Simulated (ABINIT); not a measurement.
Two runs on BeSe (F-43m).

The database entry behind the starting cell differs from later determinations by our own check (about 1.3 % short), so it need not match the best structure at ambient conditions.

It takes space group F-43m (No. 216, cubic). Conventional cell: a = 5.070 Å, b = 5.070 Å, c = 5.070 Å, α = 90.00°, β = 90.00°, γ = 90.00°. Nearest to Be lie 4 Se at 2.20 Å. Nearest to Se lie 4 Be at 2.20 Å. Farther neighbours and most contacts between anions are not listed.

```xyz
2
Lattice="0.0000 2.5350 2.5350 2.5350 0.0000 2.5350 2.5350 2.5350 0.0000" Properties=species:S:1:pos:R:3 pbc="T T T"
Be    0.0000    0.0000    0.0000
Se    1.2675    1.2675    1.2675
```

The cell and positions come from the Crystallography Open Database and are kept as given unless a step says otherwise.

The first (ABINIT, G0W0 on PBE, norm-conserving files, 4×4×4 mesh, 44 bands, screening to 106.1 eV, Godby-Needs plasmon pole) moved the gap on the mesh from 2.54 eV to 3.33 eV.

**Question.** What gap does the second give (ABINIT, evGW0 on PBE, norm-conserving files, 4×4×4 mesh, 44 bands, screening to 106.1 eV, Godby-Needs plasmon pole, carried to self-consistency)?

3.45 eV, that is +0.12 eV from the first. Updating the levels in G widens the gap a little.

The 4×4×4 mesh is coarse for this cell, which bears on the long-range parts of exchange and screening.

The many-body steps are scalar-relativistic: spin-orbit coupling is not in them.

Measured cost of this study's runs, whether or not they are used above (ABINIT, PBE, BeSe, 2 atoms, cutoff 49 Ha), all on 4 MPI ranks of Intel Xeon Platinum 8259CL at 2.50GHz (Skylake/Cascade Lake), shared host:

| run | k-mesh | bands | screening cutoff | frequencies | runs | wall time |
| --- | --- | --- | --- | --- | --- | --- |
| SCF | 8×8×8 | – | – | – | 1 | 29 s |
| states at fixed density | 4×4×4 | 48 | – | – | 1 | 12 s |
| screening | 4×4×4 | 44 | 3.9 Ha | plasmon pole | 1 | 12 s |
| G0W0 self-energy | 4×4×4 | 44 | 3.9 Ha | plasmon pole | 1 | 4.9 s |
| evGW0 self-energy, one cycle | 4×4×4 | 44 | 3.9 Ha | plasmon pole | 3 | 19 to 21 s each |

Each time is that of one step. Some steps read the files of earlier runs, which need not all be listed here.

[Paths, hosts, dates, memory and timing lines, banners, echoed tables and standing remarks are left out of the program output.]

[Logs are printed without paths, hosts, clocks, repeated set-up lines and the standing remarks that a program may print on its own settings, such as how far it seeks lower states.]

[Runs of the session that timed out or met a known fault of the program may be left out.]

[Hosts, paths, dates, database ids (printed as entryN), source tags and the programs' standing remarks are cut or masked in the printed files.]

[G0W0 gaps are taken among the corrected bands and points alone; a level outside them can change the order at an edge.]

[Where the unnamed code stands beside ABINIT at settings called matched, ABINIT's density can come from a denser mesh and the files from another edition; pairs whose starting gaps differed by over 0.03 eV were left out, so agreement reads better than it is.]
